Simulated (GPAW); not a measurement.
# GeSe: G0W0 with GPAW, start to end

Aim: the G0W0 gap of GeSe on LDA, step by step.

Method: LDA and many-body steps on it, plane waves, in GPAW 26.7.0.

The database entry behind the starting cell differs from later determinations by our own check (about 0.3 % short), so it need not match the best structure at ambient conditions.

## (1) The starting structure

The cell holds 4 atoms: 2 Ge and 2 Se. Cell: a = 3.820 Å, b = 4.380 Å, c = 13.800 Å, α = 90.0°, β = 90.0°, γ = 90.0°. It derives from GeSe. Vacuum lies along c.

## (2) Ground state

This step: GPAW 26.7.0; DFT, LDA, plane waves, PAW.

The ground-state density comes first.

Input file run.py:

```python
import json
import numpy as np
from gpaw.mpi import world
from ase import Atoms
from gpaw import GPAW, PW, FermiDirac

atoms = Atoms(['Ge', 'Ge', 'Se', 'Se'],
    cell=[[3.8200000000, 0.0000000000, 0.0000000000],
      [0.0000000000, 4.3800000000, 0.0000000000],
      [0.0000000000, 0.0000000000, 13.8000000000]],
    scaled_positions=[[0.7500000000, 0.6060000000, 0.3991369565],
      [0.2500000000, 0.1060000000, 0.6008630435],
      [0.7500000000, 0.4970000000, 0.5797521739],
      [0.2500000000, 0.9970000000, 0.4202478261]],
    pbc=(True, True, False))
calc = GPAW(mode=PW(450),
    xc='LDA',
    kpts={'size': (10, 8, 1), 'gamma': True},
    occupations=FermiDirac(0.001),
    nbands=-8,
    convergence={'density': 1e-6, 'bands': -3},
    maxiter=100,
    txt='gs.txt')
atoms.calc = calc
res = {'energy': atoms.get_potential_energy(), 'forces': atoms.get_forces(), 'stress': atoms.get_stress()}
kpts = calc.get_ibz_k_points()
res['kpts'] = kpts
res['eigenvalues'] = [calc.get_eigenvalues(kpt=k) for k in range(len(kpts))]
res['n_electrons'] = calc.get_number_of_electrons()
calc.write('gs.gpw')

if world.rank == 0:
    with open('result.json', 'w') as f:
        json.dump(res, f, default=lambda x: x.tolist())
```

Launch:

```sh
$ mpirun -n 4 gpaw python run.py
```

Numbers of over 12 decimals in the logs are rounded to 6 here.

Log:

```text
__  _  _
 | _ |_)|_||  |
 |__||  | ||/\| - 26.7.0

Input parameters:
  mode=PW(ecut=450.000000),
  convergence={'density': 1e-06, 'bands': -3},
  kpts=MonkhorstPack(size=(10, 8, 1), gamma=True),
  maxiter=100,
  nbands=-8,
  occupations=Occupations(name='fermi-dirac', width=0.001, fixmagmom=False),
  xc=XC(name='LDA')
  [... matrices ...]
Diagonalizing LCAO Hamiltonian
Converting LCAO to pw mode
    .--------.
   /|        |
  / |        |
 *  |        |
 |  |        |
 |  |        |
 |  |        |
 |  |        |
 |  |        |
 |  Ge   Se  |
 |  | Se     |
 |  |     Ge |
 |  |        |
 |  |        |
 |  |        |
 |  |        |
 |  |        |
 |  .--------.
 | /        /
 |/        /
 *--------*

Atoms  # Å, Bohr magnetons
|   | symbol |        x |        y |        z |    initial magnetic moments |
| 0 |     Ge | 2.865000 | 2.654280 | 5.508090 | ( 0.0000,  0.0000,  0.0000) |
| 1 |     Ge | 0.955000 | 0.464280 | 8.291910 | ( 0.0000,  0.0000,  0.0000) |
| 2 |     Se | 2.865000 | 2.176860 | 8.000580 | ( 0.0000,  0.0000,  0.0000) |
| 3 |     Se | 0.955000 | 4.366860 | 5.799420 | ( 0.0000,  0.0000,  0.0000) |

Unit cell  # Å
| periodic |        x |        y |         z |   lengths |    angles |
|      yes | 3.820000 | 0.000000 |  0.000000 |  3.820000 | 90.000000 |
|      yes | 0.000000 | 4.380000 |  0.000000 |  4.380000 | 90.000000 |
|       no | 0.000000 | 0.000000 | 13.800000 | 13.800000 | 90.000000 |

Number of symmetries: 1
Symmetry operations  # r_c * U_cc + t_c -> r_c
|   | kind |            matrix            |
| 0 |  E   |  1, 0, 0,  0, 1, 0,  0, 0, 1 |

BZ-sampling:
  Number of BZ points: 80
  Number of IBZ points: 42

  Monkhorst-Pack size: [10, 8, 1]
  Monkhorst-Pack shift: [0.05, 0.0625, 0.0]

K-points  # in reciprocal-cell coordinates
|     |                                coordinates |     weight |
|   0 | (  0.00000000,   0.00000000,   0.00000000) | 0.01250000 |
|   1 | (  0.00000000,   0.12500000,   0.00000000) | 0.02500000 |
|   2 | (  0.00000000,   0.25000000,   0.00000000) | 0.02500000 |
|   3 | (  0.00000000,   0.37500000,   0.00000000) | 0.02500000 |
|   4 | (  0.00000000,   0.50000000,   0.00000000) | 0.01250000 |
|   5 | (  0.10000000,  -0.37500000,   0.00000000) | 0.02500000 |
|   6 | (  0.10000000,  -0.25000000,   0.00000000) | 0.02500000 |
|   7 | (  0.10000000,  -0.12500000,   0.00000000) | 0.02500000 |
|   8 | (  0.10000000,   0.00000000,   0.00000000) | 0.02500000 |
|   9 | (  0.10000000,   0.12500000,   0.00000000) | 0.02500000 |
| ... |                                            |            |
|  41 | (  0.50000000,   0.50000000,   0.00000000) | 0.01250000 |

Plane wave coefficients: 5028
Cutoff: 450.000000 eV

Spin-components: 1 (collinear spins)
Bands:           18
Projectors:      20
Spin-degeneracy: 2
Datatype:        complex128

  Storage: CPU
  Wave functions: 60_588_864 bytes (15_147_216 per core)
  Projectors: 77_419_104 bytes (19_354_776 per core)
  [... matrices ...]
Parallelization:
  kpt:    4
  domain: 1
  band:   1

Density:
  Valence electrons: 20.0
  Components: 1
  Grid points: [20 24 70]
  Charge: 0.0  # |e|

Potential:
  Grid points: [20 24 70]

species:
  Ge:
    name:    Germanium
    Z:       32.0
    valence: 4
    core:    28
    charge:  0.0  # [|e|]
    compensation charges:
      type: gauss
      rc: 0.32  # [Å]
      lmax: 2
    cutoffs:
      filter: 1.77  # [Å]
      core: 3.42  # [Å]
    projectors
    | kind |    occ | energy [eV] | rcut [Å] |
    |   4s |  2.000 |     -11.940 |    1.005 |
    |   4p |  2.000 |      -4.047 |    1.005 |
    |    s |        |      15.272 |    1.005 |
    |    p |        |      23.164 |    1.005 |
    |    d |        |       0.000 |    1.005 |

    Using partial waves for Ge as LCAO basis

  Se:
    name:    Selenium
    Z:       34.0
    valence: 6
    core:    28
    charge:  0.0  # [|e|]
    compensation charges:
      type: gauss
      rc: 0.27  # [Å]
      lmax: 2
    cutoffs:
      filter: 1.77  # [Å]
      core: 2.67  # [Å]
    projectors
    | kind |    occ | energy [eV] | rcut [Å] |
    |   4s |  2.000 |     -17.472 |    0.847 |
    |   4p |  4.000 |      -6.656 |    1.005 |
    |    s |        |       9.739 |    0.847 |
    |    p |        |      20.555 |    1.005 |
    |    d |        |       0.000 |    0.847 |

    Using partial waves for Se as LCAO basis

Reference energy: -246069.982710  # eV

eigensolver:
  PPCG
  Converge bands: -3
  niter=2

density mixing:
  MSR1-Mixer
  Pratt-step length: 0.05
  Maximum mixing coefficient: 0.75
  Old densities: 10
  SVD Regularization: 0.005
  Good broyden scale: 1.0
  Trust region scale: 1.0
  Backstep threshold: 4.0
  History deletion threshold: 6.0
  Fourier metric: weight=20.0, sigma=0.015

occupation numbers:
  Fermi-Dirac:
    width: 0.0010  # eV

poisson solver:
  ecut: 3600.000000  # eV

xc functional:
  name: None

Initialization done in: 0.805 s

convergence criteria:
- Maximum integral of absolute [dens]ity change: 1e-06 electrons / valence electron
- Maximum [total energy] change in last 3 cyles: 0.0005 eV / valence electron
- Maximum integral of absolute [eigenst]ate change: 4e-08 eV^2 / valence electron
maximum number of iterations: 100

SCF iterations
|iter     |     time |      energy | eigst |  dens |
|iter:   1|  |  -19.268916 | +0.13 |       |
|iter:   2|  |  -19.226209 | -1.15 | -1.06 |
|iter:   3|  |  -19.034630 | -1.63 | -1.10 |
|iter:   4|  |  -19.026620 | -2.68 | -1.63 |
|iter:   5|  |  -19.025603c| -3.44 | -2.24 |
|iter:   6|  |  -19.025555c| -4.36 | -2.72 |
|iter:   7|  |  -19.025561c| -5.10 | -3.19 |
|iter:   8|  |  -19.025564c| -5.61 | -3.70 |
|iter:   9|  |  -19.025562c| -6.07 | -3.82 |
|iter:  10|  |  -19.025562c| -6.74 | -4.75 |
|iter:  11|  |  -19.025562c| -7.27 | -5.18 |
|iter:  12|  |  -19.025562c| -7.55c| -5.56 |
|iter:  13|  |  -19.025562c| -7.87c| -6.03c|

Converged in 13 steps
SCF loop duration: 12.878 s (0.991 s/step)
Energy contributions relative to reference atoms: (reference = -246069.982710)
  [... matrices ...]
Energy contributions:
  Kinetic:          28.662953
  Coulomb:         -29.088675
  Zero:             -0.067100
  External:          0.000000
  Xc:              -18.532740
  Entropy:          -0.000000
  Spinorbit:         0.000000
  ----------------------------
  Free energy:     -19.025562
  Extrapolated:    -19.025562

dipole moment: (0.000268, 9.791522, 0.000970)  # |e|*Ang

Fermi level: -0.268
Eigenvalues  # (at kpt = [0.000, 0.000, 0.000])
| band index |      eig [eV] | occ [0-2] |
|          0 |       -14.983 |     2.000 |
|        ... |               |           |
|          2 |        -8.439 |     2.000 |
|          3 |        -6.057 |     2.000 |
|          4 |        -4.996 |     2.000 |
|          5 |        -4.254 |     2.000 |
|          6 |        -3.687 |     2.000 |
|          7 |        -2.394 |     2.000 |
|          8 |        -2.174 |     2.000 |
|          9 |        -0.701 |     2.000 |
|         10 |         0.403 |     0.000 |
[...]
|         16 |         4.783 |     0.000 |
|         17 |         5.029 |     0.000 |

Gap: 1.098 eV
Transition (v -> c):
  (s=0, k=3, n=9, [0.00, 0.38, 0.00]) -> (s=0, k=0, n=10, [0.00, 0.00, 0.00])
Direct/indirect transitions are different
Direct gap: 1.104 eV
Transition at: (s=0, k=0, n=9, [0.00, 0.00, 0.00])
vacuum-level: 4.109  # V

Forces  # eV/Ang
|        x |        y |        z |
|  0.00000 |  0.01676 |  0.38067 |  # Ge   0
|  0.00000 |  0.01677 | -0.38066 |  # Ge   1
| -0.00000 | -0.01675 | -0.04146 |  # Se   2
|  0.00000 | -0.01676 |  0.04147 |  # Se   3

Force computation time: 0.129  # s

Stress tensor  # eV/Ang^3
|         x |         y |         z |
|  0.004453 |  0.000000 | -0.000000 |
|  0.000000 |  0.005459 | -0.000000 |
| -0.000000 | -0.000000 |  0.005241 |

Stress computation time: 0.982  # s

# Writing to gs.gpw (mode='')
  [... matrices ...]
```

The job ended after 16 s (4 MPI ranks of Arm Neoverse V2, shared host; peak memory 0.84 GiB; 65 s of CPU time).

This step gave:

```
total energy               : -19.03 eV
gap                        : 1.098 eV
k of the valence top       : 0, 0.375, 0
k of the conduction bottom : 0, 0, 0
least direct gap           : 1.104 eV
```

The gap is indirect, with the least direct gap 0.006 eV higher.

## (3) Bands along the symmetry lines

The cheap functional maps the bands first; the places of the edges decide which points the dearer methods must see.

Input file run.py:

```python
import json
import numpy as np
from gpaw.mpi import world
from gpaw import GPAW

path = [[0.000000, 0.000000, 0.000000],
    [0.062500, 0.000000, 0.000000],
    [0.125000, 0.000000, 0.000000],
    [0.187500, 0.000000, 0.000000],
    [0.250000, 0.000000, 0.000000],
    [0.312500, 0.000000, 0.000000],
    [0.375000, 0.000000, 0.000000],
    [0.437500, 0.000000, 0.000000],
    [0.500000, 0.000000, 0.000000],
    [0.500000, 0.062500, 0.000000],
    [0.500000, 0.125000, 0.000000],
    [0.500000, 0.187500, 0.000000],
    [0.500000, 0.250000, 0.000000],
    [0.500000, 0.312500, 0.000000],
    [0.500000, 0.375000, 0.000000],
    [0.500000, 0.437500, 0.000000],
    [0.500000, 0.500000, 0.000000],
    [0.437500, 0.500000, 0.000000],
    [0.375000, 0.500000, 0.000000],
    [0.312500, 0.500000, 0.000000],
    [0.250000, 0.500000, 0.000000],
    [0.187500, 0.500000, 0.000000],
    [0.125000, 0.500000, 0.000000],
    [0.062500, 0.500000, 0.000000],
    [0.000000, 0.500000, 0.000000],
    [0.000000, 0.437500, 0.000000],
    [0.000000, 0.375000, 0.000000],
    [0.000000, 0.312500, 0.000000],
    [0.000000, 0.250000, 0.000000],
    [0.000000, 0.187500, 0.000000],
    [0.000000, 0.125000, 0.000000],
    [0.000000, 0.062500, 0.000000],
    [0.000000, 0.000000, 0.000000]]
calc = GPAW('gs.gpw').fixed_density(kpts=path,
    symmetry='off',
    nbands=20,
    convergence={'bands': 16},
    txt='bands.txt')
res = {}
kpts = calc.get_ibz_k_points()
res['kpts'] = kpts
res['eigenvalues'] = [calc.get_eigenvalues(kpt=k) for k in range(len(kpts))]
res['n_electrons'] = calc.get_number_of_electrons()

if world.rank == 0:
    with open('result.json', 'w') as f:
        json.dump(res, f, default=lambda x: x.tolist())
```

Launch:

```sh
$ mpirun -n 4 gpaw python run.py
```

Log:

```text
Diagonalizing LCAO Hamiltonian
Converting LCAO to pw mode
convergence criteria:
- Maximum integral of absolute [eigenst]ate change: 4e-08 eV^2 / valence electron
maximum number of iterations: 100

SCF iterations
|iter     |     time |      energy | eigst |  dens |
|iter:   1|  |             | +0.28 |       |
|iter:   2|  |             | -0.78 |       |
|iter:   3|  |             | -1.85 |       |
[...]
|iter:   7|  |             | -6.08 |       |
|iter:   8|  |             | -6.95 |       |
|iter:   9|  |             | -7.49c|       |
SCF steps: 9
  __  _  _
 | _ |_)|_||  |
 |__||  | ||/\| - 26.7.0

Input parameters:
  mode=PW(ecut=450.000000),
  convergence={'bands': 16},
  gpts=array([20, 24, 70]),
  kpts=KPoints(kpts=array([[0.    , 0.    , 0.    ],
         [0.0625, 0.    , 0.    ],
         [0.125 , 0.    , 0.    ],
         [0.1875, 0.    , 0.    ],
         [0.25  , 0.    , 0.    ],
         [0.3125, 0.    , 0.    ],
         [0.375 , 0.    , 0.    ],
[...]
[0.5   , 0.0625, 0.    ],
[...]
[0.5   , 0.1875, 0.    ],
[...]
[0.5   , 0.3125, 0.    ],
[...]
[0.1875, 0.5   , 0.    ],
[...]
[0.0625, 0.5   , 0.    ],
[...]
[0.    , 0.25  , 0.    ],
         [0.    , 0.1875, 0.    ],
         [0.    , 0.125 , 0.    ],
         [0.    , 0.0625, 0.    ],
         [0.    , 0.    , 0.    ]])),
  maxiter=100,
  nbands=20,
  occupations=Occupations(name='fermi-dirac', width=0.001, fixmagmom=False),
  parallel={},
  symmetry=Symmetry(point_group=False, time_reversal=False),
  xc=XC(name='LDA')
  [... matrices ...]
timing:  # [seconds]
  Total: 0.022  # ━━━━━━━━━━━━━━━━━━━━━━━━━━━━━━━━━━━━━━━━━━━━━━━━━━━━━━━━━━━
```

Wall time 10 s (4 MPI ranks); peak memory 0.89 GiB.

Numbers from this step:

| Item | Value |
| --- | --- |
| gap | 1.098 eV |
| k of the valence top | 0, 0.375, 0 |
| k of the conduction bottom | 0, 0, 0 |
| least direct gap | 1.104 eV |

The gap is 1.098 eV, as in the run before at this level.

The electronic bands at the labelled points (eV, zero at the top of the highest filled band):

| point | band 7 | band 8 | band 9 | band 10 | band 11 | band 12 | band 13 | band 14 |
| --- | --- | --- | --- | --- | --- | --- | --- | --- |
| Γ | -2.99 | -1.70 | -1.48 | -0.01 | 1.10 | 2.67 | 3.21 | 4.01 |
| halfway | -2.89 | -1.80 | -1.14 | -0.54 | 1.62 | 1.85 | 2.90 | 3.48 |
| X | -2.05 | -2.05 | -1.29 | -1.29 | 1.49 | 1.49 | 2.19 | 2.19 |
| halfway | -2.85 | -2.85 | -1.46 | -1.46 | 2.42 | 2.42 | 3.52 | 3.52 |
| S | -3.67 | -3.67 | -1.53 | -1.53 | 3.03 | 3.03 | 4.82 | 4.82 |
| halfway | -2.51 | -2.51 | -1.29 | -1.29 | 2.76 | 2.76 | 3.82 | 3.82 |
| Y | -1.87 | -1.87 | -0.55 | -0.55 | 1.85 | 1.85 | 2.93 | 2.93 |
| halfway | -2.62 | -1.45 | -0.86 | -0.54 | 1.73 | 1.99 | 2.96 | 3.11 |
| Γ | -2.99 | -1.70 | -1.48 | -0.01 | 1.10 | 2.67 | 3.21 | 4.01 |

## (4) Empty states on the mesh, 6×4×1 mesh, 253 bands

The sums over transitions need many empty states on a uniform mesh; this step solves for them.

Input file run.py:

```python
import json
import numpy as np
from gpaw.mpi import world
from gpaw import GPAW

calc = GPAW('gs.gpw').fixed_density(kpts={'size': (6, 4, 1), 'gamma': True},
    nbands=295,
    convergence={'bands': 253},
    update_fermi_level=True,
    txt='nscf.txt')
calc.write('full.gpw', mode='all')
res = {}
kpts = calc.get_ibz_k_points()
res['kpts'] = kpts
res['eigenvalues'] = [calc.get_eigenvalues(kpt=k) for k in range(len(kpts))]
res['n_electrons'] = calc.get_number_of_electrons()

if world.rank == 0:
    with open('result.json', 'w') as f:
        json.dump(res, f, default=lambda x: x.tolist())
```

Launch:

```sh
$ mpirun -n 4 gpaw python run.py
```

Log:

```text
Diagonalizing LCAO Hamiltonian
Converting LCAO to pw mode
convergence criteria:
- Maximum integral of absolute [eigenst]ate change: 4e-08 eV^2 / valence electron
maximum number of iterations: 100

SCF iterations
|iter     |     time |      energy | eigst |  dens |
|iter:   1|  |             | +4.54 |       |
|iter:   2|  |             | +3.33 |       |
|iter:   3|  |             | +2.20 |       |
[...]
|iter:  15|  |             | -6.93 |       |
|iter:  16|  |             | -7.22 |       |
|iter:  17|  |             | -7.48c|       |
SCF steps: 17
  __  _  _
 | _ |_)|_||  |
 |__||  | ||/\| - 26.7.0

Input parameters:
  mode=PW(ecut=450.000000),
  convergence={'bands': 253},
  gpts=array([20, 24, 70]),
  kpts=MonkhorstPack(size=(6, 4, 1), gamma=True),
  maxiter=100,
  nbands=295,
  occupations=Occupations(name='fermi-dirac', width=0.001, fixmagmom=False),
  parallel={},
  xc=XC(name='LDA')
# Writing to full.gpw (mode='all')
  [... matrices ...]

timing:  # [seconds]
  Total: 0.095  # ━━━━━━━━━━━━━━━━━━━━━━━━━━━━━━━━━━━━━━━━━━━━━━━━━━━━━━━━━━━
```

The job ended after 3.2 min (4 MPI ranks; peak memory 1.4 GiB; 13 min of CPU time).

Numbers from this step:

```
gap                                                           : 1.104 eV
k of the valence top                                          : 0, 0, 0
k of the conduction bottom                                    : 0, 0, 0
least direct gap                                              : 1.104 eV
k points computed                                             : 14
lowest point of the top converged band, above the valence top : 57.4034 eV
```

On this mesh the gap is 1.104 eV.

(Continued in part 2 of 2.)

[Paths, hosts, dates, memory and timing lines, banners, echoed tables and standing remarks are left out of the program output.]

[Logs are printed without paths, hosts, clocks, repeated set-up lines and the standing remarks that a program may print on its own settings, such as how far it seeks lower states.]

[Runs of the session that timed out or met a known fault of the program may be left out.]

[Hosts, paths, dates, database ids (printed as entryN), source tags and the programs' standing remarks are cut or masked in the printed files.]
